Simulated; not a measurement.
An input for the program (In2Se3 (layers cut from the bulk crystal)):

```yaml
crystal:
  lattice:
    - [3.964323945, 0.0008273117, 0.0]
    - [-1.9830464137, 3.4329536581, 0.0]
    - [0.0, 0.0, 36.1]
  atoms:
    - { symbol: Se, position: [0.3359206535, 0.6692659313, 0.4108861016] }
    - { symbol: In, position: [0.669242487, 0.335924984, 0.4484169093] }
    - { symbol: Se, position: [0.002670878, 0.002662688, 0.5] }
    - { symbol: In, position: [0.336099269, 0.669400392, 0.5515830907] }
    - { symbol: Se, position: [0.6694211025, 0.3360594447, 0.5891138984] }
  periodic: [true, true, false]
kpoints:
  mp_grid: { grid: [6, 6, 1] }
hamiltonian:
  xc: pbe
scf:
  occupations: { method: fixed }
gw:
  n_empty_bands: 371
  ecut_chi: 48.0
  qp_bands: [v2, c2]
  qp_kpoints: band_edges
  screening: { model: contour_deformation }
```

```sh
dft run input.yaml --threads 3 --pin off --max-ram 92160MiB --backend cuda --events-out ev --progress --plain --runs-dir out --devices 1 --max-vram 13GiB  # rebuilt from the run's record
```

**Question.** Estimate wall time and host memory on 1 × NVIDIA H100 80GB HBM3 (shared by 6 runs) with 3 threads of AMD EPYC 7R13 (Zen 3), shared host.

It took 2 min; on shared hardware allow 59 s to 3.9 min. Peak host memory was 3.0 GiB. The sizes that set the cost: 9721 plane waves a state, 20 irreducible k points, 408 bands summed, 365 plane waves in the screening and 7 SCF cycles.

The screening grows as filled bands × empty bands × pairs of k points, times the square of the screening basis for the matrix.

[Paths, hosts, dates, memory and timing lines, banners, echoed tables and standing remarks are left out of the program output.]

[Logs are printed without paths, hosts, clocks, repeated set-up lines and the standing remarks that a program may print on its own settings, such as how far it seeks lower states.]

[Runs of the session that timed out or met a known fault of the program may be left out.]

[Cells called generated may have been cut or substituted from an entry of the Crystallography Open Database or the Materials Project.]

[Hosts, paths, dates, database ids (printed as entryN), source tags and the programs' standing remarks are cut or masked in the printed files.]
